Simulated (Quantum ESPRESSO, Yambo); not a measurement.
An input for Yambo 5.3.0 (SiC (P6_3mc)):

```
HF_and_locXC
gw0
dyson
ppa
em1d
rim_cut
RandQpts= 1000000
RandGvec= 1 RL
EXXRLvcs= 74 Ry
VXCRLvcs= 296 Ry
Chimod= "HARTREE"
% BndsRnXp
 1 | 232 |
%
NGsBlkXp= 10.5 Ry
% LongDrXp
 1 | 1 | 1 |
%
% GbndRnge
 1 | 232 |
%
DysSolver= "n"
ExtendOut
PPAPntXp= 27.21138 eV
% QPkrange
 1 | 1 | 15 | 18 |
 3 | 3 | 15 | 18 |
%
GDamping= 1.0 eV
```

```sh
OMP_NUM_THREADS=1 mpirun -n 4 yambo -F gw6.in -J gw6,gw2_W -C gw6 > gw6.log
```

The stored states that it reads are on a 3×3×2 mesh. It takes space group P6_3mc (No. 186, hexagonal). The conventional cell has a = 3.076 Å, b = 3.076 Å, c = 10.071 Å, α = 90.00°, β = 90.00°, γ = 120.00°. Nearest to Si lie 4 C at 1.88 to 1.89 Å. C has 4 Si at 1.88 to 1.89 Å nearest. Nearest to C lie 4 Si at 1.88 to 1.89 Å. Farther neighbours are not listed.

How long will it take on 4 MPI ranks of Arm Neoverse N1, shared host, and how much memory?

It took 50 s; on shared hardware allow 25 s to 100 s. Peak host memory was 1.8 GiB.

The screening grows as filled bands × empty bands × pairs of k points, times the square of the screening basis for the matrix.

[Paths, hosts, dates, memory and timing lines, banners, echoed tables and standing remarks are left out of the program output.]

[Logs are printed without paths, hosts, clocks, repeated set-up lines and the standing remarks that a program may print on its own settings, such as how far it seeks lower states.]

[Runs of the session that timed out or met a known fault of the program may be left out.]

[Hosts, paths, dates, database ids (printed as entryN), source tags and the programs' standing remarks are cut or masked in the printed files.]

[This study's Quantum ESPRESSO runs used version 7.5.]
